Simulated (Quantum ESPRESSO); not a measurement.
# Energy-loss spectra of AlAs at finite momentum

What would EELS show for AlAs at finite q?

Main program and level: Quantum ESPRESSO 7.5; DFT, PBE, plane waves with norm-conserving potentials (PseudoDojo 0.4.1), scalar-relativistic, Liouville-Lanczos linear response at finite momentum transfer.

## 1. The structure

It takes space group F-43m (No. 216, cubic). The conventional cell has a = 5.661 Å, b = 5.661 Å, c = 5.661 Å, α = 90.00°, β = 90.00°, γ = 90.00°. Nearest to As lie 4 Al at 2.45 Å. Nearest to Al lie 4 As at 2.45 Å. Farther neighbours are not listed.

## 2. Ground state

The self-consistent density comes first; it also tells whether there is a gap, which decides the occupations and the need for a Drude term.

This step: DFT, PBE, plane waves with norm-conserving potentials (PseudoDojo 0.4.1), scalar-relativistic, ground state (Quantum ESPRESSO 7.5).

The input, scf.in:

```
&control
  calculation = 'scf'
  prefix = 'x'
  outdir = './tmp'
  pseudo_dir = './'
  verbosity = 'high'
/
&system
  ibrav = 0
  nat = 2
  ntyp = 2
  ecutwfc = 70
  occupations = 'smearing'
  smearing = 'fd'
  degauss = 0.003675
  nbnd = 13
/
&electrons
  conv_thr = 1e-09
  electron_maxstep = 100
/
ATOMIC_SPECIES
  As 1.0 As.upf
  Al 1.0 Al.upf
CELL_PARAMETERS angstrom
  0.000000000000 2.830400000000 2.830400000000
  2.830400000000 0.000000000000 2.830400000000
  2.830400000000 2.830400000000 0.000000000000
ATOMIC_POSITIONS crystal
  As 0.750000000000 0.750000000000 0.750000000000
  Al 0.000000000000 0.000000000000 0.000000000000
K_POINTS automatic
  9 9 9 0 0 0
```

On the command line:

```console
$ mpirun -n 4 pw.x -nk 4 -in scf.in
```

Log:

```text
for quantum simulation of materials; please cite

     using ibrav=0 with symmetry is DISCOURAGED, use correct ibrav instead

     G-vector sticks info
     --------------------
     sticks:   dense  smooth     PW     G-vecs:    dense   smooth      PW
     Sum        1111    1111    313                24213    24213    3839

     Using Slab Decomposition

     bravais-lattice index     =            0
     lattice parameter (alat)  =       7.5642  a.u.
[...]
hartree contribution      =      74.89002886 Ry
     xc contribution           =     -49.70169507 Ry
     ewald contribution        =    -107.03872604 Ry

     convergence has been achieved in   8 iterations

     XML data file, charge density, pseudopotentials, collected wavefunctions

                                        0.00s GPU  (     318 calls)

=------------------------------------------------------------------------------=
   JOB DONE.
=------------------------------------------------------------------------------=
[key lines of the parts left out:]
!    total energy              =    -216.83182806 Ry
the Fermi energy is     7.2506 ev
```

It took 8.3 s on 4 MPI ranks of Arm Neoverse V1, shared host; peak memory 0.07 GiB.

Read-outs, printed or worked out from the files:

| Property | Result |
| --- | --- |
| total energy | -216.8 Ry |
| gap on the k-mesh | 1.509 eV |
| direct gap on the mesh | 2.045 eV |

There is a gap, 1.51 eV on this mesh (points off the mesh can give less).

## 3. Ground state with the final occupations

With the gap or the metal settled, the ground state is repeated with the fitting occupations, and the later steps take its density.

scf.in, as its differences from that of step 2:

```diff
@@ -12,6 +12,3 @@
   ecutwfc = 70
-  occupations = 'smearing'
-  smearing = 'fd'
-  degauss = 0.003675
-  nbnd = 13
+  occupations = 'fixed'
 /
```

On the command line:

```console
$ mpirun -n 4 pw.x -nk 4 -in scf.in
```

Log:

```text
[banner, memory and clock lines left out]

     using ibrav=0 with symmetry is DISCOURAGED, use correct ibrav instead

     G-vector sticks info

     bravais-lattice index     =            0
     lattice parameter (alat)  =       7.5642  a.u.
     unit-cell volume          =     306.0343 (a.u.)^3
     number of atoms/cell      =            2
     number of atomic types    =            2
     number of electrons       =        18.00
     number of Kohn-Sham states=            9
[...]
!    total energy              =    -216.83182806 Ry
     estimated scf accuracy    <          1.1E-10 Ry

     The total energy is the sum of the following terms:
     one-electron contribution =    -134.98154049 Ry
     hartree contribution      =      74.89013345 Ry
     xc contribution           =     -49.70169498 Ry
     ewald contribution        =    -107.03872604 Ry

     convergence has been achieved in   8 iterations

     XML data file, charge density, pseudopotentials, collected wavefunctions

                                        0.00s GPU  (     333 calls)
```

Wall time 6.5 s (4 MPI ranks); peak memory 0.07 GiB; 26 s of CPU time.

## 4. Loss function, TDDFT

The inverse dielectric function at finite momentum is what electrons and inelastic X-rays measure.

This step: DFT, PBE, plane waves with norm-conserving potentials (PseudoDojo 0.4.1), scalar-relativistic, Liouville-Lanczos linear response at finite momentum transfer (Quantum ESPRESSO 7.5).

The input, eels.in:

```
&lr_input
  prefix = 'x'
  outdir = './tmp'
  restart = .false.
/
&lr_control
  calculator = 'lanczos'
  itermax = 400
  q1 = 0.09556
  q2 = 0.0
  q3 = 0.0
  approximation = 'TDDFT'
  pseudo_hermitian = .true.
/
```

The input, spectrum.in:

```
&lr_input
  prefix = 'x'
  outdir = './tmp'
  eels = .true.
  itermax0 = 400
  itermax = 20000
  extrapolation = 'osc'
  epsil = 0.03675
  units = 1
  start = 0.0
  end = 40
  increment = 0.08
/
```

On the command line:

```console
$ mpirun -n 4 turbo_eels.x -nk 4 -in eels.in
$ turbo_spectrum.x -in spectrum.in
```

Log:

```text
[banner, memory and clock lines left out]

     IMPORTANT: XC functional enforced from input :
     Exchange-correlation= PBE
                           (   1   4   3   4   0   0   0)
     Any further DFT definition will be discarded

     G-vector sticks info

     I. Timrov, N. Vast, R. Gebauer, and S. Baroni,
     Electron energy loss and inelastic x-ray scattering cross sections
     from time-dependent density-functional perturbation theory
     Phys. Rev. B 88, 064301 (2013); ibid. 91, 139901 (2015).

     I. Timrov, N. Vast, R. Gebauer, and S. Baroni,
     to time-dependent density-functional perturbation theory
     Comp. Phys. Commun. 196, 460 (2015).

     O. Motornyi, N. Vast, I. Timrov, O. Baseggio, S. Baroni, and A. Dal Corso
     Electron energy loss spectroscopy of bulk gold with ultrasoft
     pseudopotentials and the Liouville-Lanczos method
     Phys. Rev. B  102, 035156 (2020).

     Using the TDDFT approximation

     Transferred momentum: q = (   0.09556   0.00000   0.00000  ) in units 2*pi/a

     G-vector sticks info

     bravais-lattice index     =            0
     lattice parameter (alat)  =       7.5642  a.u.
     unit-cell volume          =     306.0343 (a.u.)^3
     number of atoms/cell      =            2
     number of atomic types    =            2
     number of electrons       =        18.00
     number of Kohn-Sham states=            9
     kinetic-energy cutoff     =      70.0000  Ry
     charge density cutoff     =     280.0000  Ry
     Exchange-correlation= PBE
                           (   1   4   3   4   0   0   0)

     celldm(1)=   7.564177  celldm(2)=   0.000000  celldm(3)=   0.000000
     celldm(4)=   0.000000  celldm(5)=   0.000000  celldm(6)=   0.000000

     crystal axes: (cart. coord. in units of alat)
               a(1) = (   0.000000   0.707107   0.707107 )
               a(2) = (   0.707107   0.000000   0.707107 )
               a(3) = (   0.707107   0.707107   0.000000 )

     reciprocal axes: (cart. coord. in units 2 pi/alat)
               b(1) = ( -0.707107  0.707107  0.707107 )
               b(2) = (  0.707107 -0.707107  0.707107 )
               b(3) = (  0.707107  0.707107 -0.707107 )

     ./As.upf
     Pseudo is Norm-conserving + core correction, Zval = 15.0
     Generated using ONCVPSP code by D. R. Hamann
     Using radial grid of 1358 points,  6 beta functions with:
                l(1) =   0
                l(2) =   0
                l(3) =   1
                l(4) =   1
                l(5) =   2
                l(6) =   2

     ./Al.upf
     Pseudo is Norm-conserving + core correction, Zval =  3.0
     Generated using ONCVPSP code by D. R. Hamann
     Using radial grid of 1876 points,  6 beta functions with:
                l(1) =   0
                l(2) =   0
                l(3) =   1
                l(4) =   1
                l(5) =   2
                l(6) =   2

     atomic species   valence    mass     pseudopotential
     As               15.00     1.00000     As( 1.00)
     Al                3.00     1.00000     Al( 1.00)

     24 Sym. Ops. (no inversion) found

   Cartesian axes

     site n.     atom                  positions (alat units)
         1        As     tau(   1) = (   1.0606602   1.0606602   1.0606602  )
         2        Al     tau(   2) = (   0.0000000   0.0000000   0.0000000  )

     number of k points=   450

     Number of k-points >= 100: set verbosity='high' to print them.

     Dense  grid:    24213 G-vectors     FFT dimensions: (  45,  45,  45)

     The potential is recalculated from file :

     Starting wfcs are   13 atomic wfcs

     Band Structure Calculation
     Davidson diagonalization with overlap

     ethr =  1.00E-11,  avg # of iterations = 14.0

     End of band structure calculation

     Number of k-points >= 100: set verbosity='high' to print the bands.

     highest occupied level (ev):     6.4999

     XML data file, pseudopotentials, collected wavefunctions

     bravais-lattice index     =            0
     lattice parameter (a_0)   =       7.5642  a.u.
     unit-cell volume          =     306.0343 (a.u.)^3
     number of atoms/cell      =            2
     number of atomic types    =            2
     kinetic-energy cut-off    =      70.0000  Ry
     charge density cut-off    =     280.0000  Ry
     Exchange-correlation= PBE
                           (   1   4   3   4   0   0   0)

     celldm(1)=    7.56418  celldm(2)=    0.00000  celldm(3)=    0.00000
     celldm(4)=    0.00000  celldm(5)=    0.00000  celldm(6)=    0.00000

     crystal axes: (cart. coord. in units of a_0)
               a(1) = (  0.0000  0.7071  0.7071 )
               a(2) = (  0.7071  0.0000  0.7071 )
               a(3) = (  0.7071  0.7071  0.0000 )

     reciprocal axes: (cart. coord. in units 2 pi/a_0)
               b(1) = ( -0.7071  0.7071  0.7071 )
               b(2) = (  0.7071 -0.7071  0.7071 )
               b(3) = (  0.7071  0.7071 -0.7071 )

     Atoms inside the unit cell:

   Cartesian axes

     site n.  atom      mass           positions (a_0 units)
        1     As      1.0000   tau( 1) = (    1.06066    1.06066    1.06066  )
        2     Al      1.0000   tau( 2) = (    0.00000    0.00000    0.00000  )

      4 Sym.Ops. (no q -> -q+G )

                                    s                        frac. trans.

      isym =  1     identity

 cryst.   s( 1) = (     1          0          0      )
                  (     0          1          0      )
                  (     0          0          1      )

 cart.    s( 1) = (  1.0000000 -0.0000000  0.0000000 )
                  ( -0.0000000  1.0000000  0.0000000 )
                  ( -0.0000000  0.0000000  1.0000000 )

 cryst.   s( 2) = (    -1          0          0      )
                  (    -1          0          1      )
                  (    -1          1          0      )

 cart.    s( 2) = (  1.0000000  0.0000000 -0.0000000 )
                  ( -0.0000000 -1.0000000 -0.0000000 )
                  ( -0.0000000 -0.0000000 -1.0000000 )

 cryst.   s( 3) = (    -1          0          0      )
                  (    -1          1          0      )
                  (    -1          0          1      )

 cart.    s( 3) = (  1.0000000 -0.0000000  0.0000000 )
                  ( -0.0000000 -0.0000000 -1.0000000 )
                  ( -0.0000000 -1.0000000 -0.0000000 )

 cryst.   s( 4) = (     1          0          0      )
                  (     0          0          1      )
                  (     0          1          0      )

 cart.    s( 4) = (  1.0000000  0.0000000 -0.0000000 )
                  ( -0.0000000  0.0000000  1.0000000 )
                  ( -0.0000000  1.0000000  0.0000000 )

     G cutoff =  405.8090  (  24213 G-vectors)     FFT grid: ( 45, 45, 45)
     number of k points=   450
                       cart. coord. in units 2pi/a_0
        k(    1) = (   0.0000000   0.0000000   0.0000000), wk =   0.0027435
        k(    2) = (   0.0955600   0.0000000   0.0000000), wk =   0.0000000
        k(    3) = (   0.0785674   0.0785674  -0.0785674), wk =   0.0054870
        k(    4) = (   0.1741274   0.0785674  -0.0785674), wk =   0.0000000
        k(    5) = (   0.1571348   0.1571348  -0.1571348), wk =   0.0054870
        k(    6) = (   0.2526948   0.1571348  -0.1571348), wk =   0.0000000
        k(    7) = (   0.2357023   0.2357023  -0.2357023), wk =   0.0054870
        k(    8) = (   0.3312623   0.2357023  -0.2357023), wk =   0.0000000
        k(    9) = (   0.3142697   0.3142697  -0.3142697), wk =   0.0054870
        k(   10) = (   0.4098297   0.3142697  -0.3142697), wk =   0.0000000
        k(   11) = (   0.1571348   0.0000000  -0.0000000), wk =   0.0027435
        k(   12) = (   0.2526948   0.0000000  -0.0000000), wk =   0.0000000
        k(   13) = (   0.2357023   0.0785674  -0.0785674), wk =   0.0054870
        k(   14) = (   0.3312623   0.0785674  -0.0785674), wk =   0.0000000
        k(   15) = (   0.3142697   0.1571348  -0.1571348), wk =   0.0054870
        k(   16) = (   0.4098297   0.1571348  -0.1571348), wk =   0.0000000
[...]
k(  443) = (   0.3928371   0.7071068   0.0785674), wk =   0.0109739
        k(  444) = (   0.4883971   0.7071068   0.0785674), wk =   0.0000000
        k(  445) = (   0.7071068  -0.0785674  -0.3928371), wk =   0.0109739
        k(  446) = (   0.8026668  -0.0785674  -0.3928371), wk =   0.0000000
        k(  447) = (  -0.7071068   0.0785674  -0.3928371), wk =   0.0109739
        k(  448) = (  -0.6115468   0.0785674  -0.3928371), wk =   0.0000000
        k(  449) = (   0.0785674  -0.3928371  -0.7071068), wk =   0.0109739
        k(  450) = (   0.1741274  -0.3928371  -0.7071068), wk =   0.0000000

     ./As.upf
     Pseudo is Norm-conserving + core correction, Zval = 15.0
     Generated using ONCVPSP code by D. R. Hamann
     Using radial grid of 1358 points,  6 beta functions with:
                l(1) =   0
                l(2) =   0
                l(3) =   1
                l(4) =   1
                l(5) =   2
                l(6) =   2

     ./Al.upf
     Pseudo is Norm-conserving + core correction, Zval =  3.0
     Generated using ONCVPSP code by D. R. Hamann
     Using radial grid of 1876 points,  6 beta functions with:
                l(1) =   0
                l(2) =   0
                l(3) =   1
                l(4) =   1
                l(5) =   2
                l(6) =   2

     LANCZOS LINEAR-RESPONSE SPECTRUM CALCULATION

     Using the pseudo-Hermitian Lanczos algorithm

     Number of Lanczos iterations =    400

     Lanczos iteration:      1
     alpha(00000001)=  0.000000
     beta (00000001)=  0.361653
     gamma(00000001)=  0.361653
     z1=       1  0.000000000000000E+00  0.000000000000000E+00

     Lanczos iteration:      2
     alpha(00000002)=  0.000000
     beta (00000002)= 22.667488
     gamma(00000002)= 22.667488
     z1=       1  0.159547247516635E-01 -0.355256964330954E-11

     Lanczos iteration:      3
     alpha(00000003)=  0.000000
     beta (00000003)= 28.009962
     gamma(00000003)= 28.009962
     z1=       1  0.000000000000000E+00  0.000000000000000E+00

     Lanczos iteration:      4
     alpha(00000004)=  0.000000
     beta (00000004)= 36.897411
     gamma(00000004)= 36.897411
     z1=       1 -0.121117241840211E-01  0.273993424651162E-11

     Lanczos iteration:      5
     alpha(00000005)=  0.000000
     beta (00000005)= 42.346927
     gamma(00000005)= 42.346927
     z1=       1  0.000000000000000E+00  0.000000000000000E+00

     Lanczos iteration:      6
     alpha(00000006)=  0.000000
     beta (00000006)= 38.921744
     gamma(00000006)= 38.921744
     z1=       1  0.131775780208723E-01 -0.233033423708664E-11

     Lanczos iteration:      7
     alpha(00000007)=  0.000000
     beta (00000007)= 35.878743
     gamma(00000007)= 35.878743
     z1=       1  0.000000000000000E+00  0.000000000000000E+00

     Lanczos iteration:      8
     alpha(00000008)=  0.000000
     beta (00000008)= 31.962342
     gamma(00000008)= 31.962342
     z1=       1 -0.147922503379269E-01  0.163052334125791E-11

     Lanczos iteration:      9
     alpha(00000009)=  0.000000
     beta (00000009)= 34.663298
     gamma(00000009)= 34.663298
     z1=       1  0.000000000000000E+00  0.000000000000000E+00

     Lanczos iteration:     10
     alpha(00000010)=  0.000000
     beta (00000010)= 32.615948
     gamma(00000010)= 32.615948
     z1=       1  0.157207818924341E-01 -0.790377404645546E-12

[... 380 further cycles ...]
     Lanczos iteration:    391
     alpha(00000391)=  0.000000
     beta (00000391)= 35.859665
     gamma(00000391)= 35.859665
     z1=       1  0.000000000000000E+00  0.000000000000000E+00

     Lanczos iteration:    392
     alpha(00000392)=  0.000000
     beta (00000392)= 36.030075
     gamma(00000392)= 36.030075
     z1=       1 -0.144366924166188E-02 -0.118098750044723E-10

     Lanczos iteration:    393
     alpha(00000393)=  0.000000
     beta (00000393)= 35.915468
     gamma(00000393)= 35.915468
     z1=       1  0.000000000000000E+00  0.000000000000000E+00

     Lanczos iteration:    394
     alpha(00000394)=  0.000000
     beta (00000394)= 36.068190
     gamma(00000394)= 36.068190
     z1=       1  0.143755634858682E-02  0.117892318679530E-10

     Lanczos iteration:    395
     alpha(00000395)=  0.000000
     beta (00000395)= 35.912036
     gamma(00000395)= 35.912036
     z1=       1  0.000000000000000E+00  0.000000000000000E+00

     Lanczos iteration:    396
     alpha(00000396)=  0.000000
     beta (00000396)= 36.113128
     gamma(00000396)= 36.113128
     z1=       1 -0.142955151942061E-02 -0.121203470803517E-10

     Lanczos iteration:    397
     alpha(00000397)=  0.000000
     beta (00000397)= 35.977123
     gamma(00000397)= 35.977123
     z1=       1  0.000000000000000E+00  0.000000000000000E+00

     Lanczos iteration:    398
     alpha(00000398)=  0.000000
     beta (00000398)= 36.078586
     gamma(00000398)= 36.078586
     z1=       1  0.142553119343256E-02  0.125617240361769E-10

     Lanczos iteration:    399
     alpha(00000399)=  0.000000
     beta (00000399)= 35.873848
     gamma(00000399)= 35.873848
     z1=       1  0.000000000000000E+00  0.000000000000000E+00

     Lanczos iteration:    400
     alpha(00000400)=  0.000000
     beta (00000400)= 36.115498
     gamma(00000400)= 36.115498
     z1=       1 -0.141599290635895E-02 -0.130441943471460E-10
     End of Lanczos iterations

     Finished linear response calculation...

                                        0.00s GPU  (     200 calls)
                                        0.00s GPU  (   11400 calls)

     US routines

     EELS routines
                                        0.00s GPU  (     200 calls)
```

Run time: 14 min. Hardware: 4 MPI ranks; peak memory 0.33 GiB.

Read-outs, printed or worked out from the files:

- f-sum rule violated by: 61.89 %
- centre of weight of the strongest loss peak in the window: 15.82 eV

|q| = 0.15 Å⁻¹. The momentum lies along (1.00, 0.00, 0.00). Table of loss function −Im 1/ε(q,E), q = 0.15 Å⁻¹ by energy loss; read off at these points:

```tsv
energy loss (eV)	loss function −Im 1/ε(q,E), q = 0.15 Å⁻¹
0	0
2	0.00974
4	0.0284
6	0.121
8	0.190
10	0.344
12	0.781
14	1.95
16	3.04
18	1.67
20	0.729
22	0.393
24	0.244
26	0.147
28	0.0800
30	0.0460
32	0.0324
34	0.0292
36	0.0342
38	0.0489
40	0.0625
```

The loss function −Im 1/ε(q,E), q = 0.15 Å⁻¹ has its highest peak at 15.8 eV.

## 5. Loss at larger momentum

eels.in, as its differences from that of step 4:

```diff
@@ -8,3 +8,3 @@
   itermax = 400
-  q1 = 0.09556
+  q1 = 0.19112
   q2 = 0.0
```

spectrum.in is that of step 4.

Log:

```text
[banner, memory and clock lines left out]

     IMPORTANT: XC functional enforced from input :
     Exchange-correlation= PBE
                           (   1   4   3   4   0   0   0)
     Any further DFT definition will be discarded

     G-vector sticks info

     I. Timrov, N. Vast, R. Gebauer, and S. Baroni,
     Electron energy loss and inelastic x-ray scattering cross sections
     from time-dependent density-functional perturbation theory
     Phys. Rev. B 88, 064301 (2013); ibid. 91, 139901 (2015).

     I. Timrov, N. Vast, R. Gebauer, and S. Baroni,
[...]
Lanczos iteration:    399
     alpha(00000399)=  0.000000
     beta (00000399)= 35.924611
     gamma(00000399)= 35.924611
     z1=       1  0.000000000000000E+00  0.000000000000000E+00

     Lanczos iteration:    400
     alpha(00000400)=  0.000000
     beta (00000400)= 36.011194
     gamma(00000400)= 36.011194
     z1=       1 -0.278989425906955E-02 -0.728005039945753E-13
     End of Lanczos iterations

     Finished linear response calculation...

                                        0.00s GPU  (     200 calls)
                                        0.00s GPU  (   11400 calls)

     US routines

     EELS routines
                                        0.00s GPU  (     200 calls)
```

Elapsed: 14 min, on 4 MPI ranks; peak memory 0.33 GiB.

Numbers from this step:

| Item | Value |
| --- | --- |
| f-sum rule violated by | 61.87 % |
| centre of weight of the strongest loss peak in the window | 16.07 eV |

|q| = 0.30 Å⁻¹. The momentum lies along (1.00, 0.00, 0.00). Loss function −Im 1/ε(q,E), q = 0.30 Å⁻¹ against energy loss; read off at these points:

```tsv
energy loss (eV)	loss function −Im 1/ε(q,E), q = 0.30 Å⁻¹
0	0
2	0.00952
4	0.0271
6	0.121
8	0.192
10	0.360
12	0.808
14	1.76
16	2.82
18	1.81
20	0.805
22	0.433
24	0.255
26	0.147
28	0.0822
30	0.0491
32	0.0349
34	0.0312
36	0.0357
38	0.0496
40	0.0628
```

The centre of weight of the strongest loss peak goes from 15.8 to 16.1 eV, at about the same cost.

[end of part 1 of 2]

[Machine, clock, banner and «Message from routine» lines are left out of the logs.]

[Logs are printed without paths, hosts, clocks, repeated set-up lines and the standing remarks that a program may print on its own settings, such as how far it seeks lower states.]

[Hosts, paths, dates, database ids (printed as entryN), source tags and the programs' standing remarks are cut or masked in the printed files.]
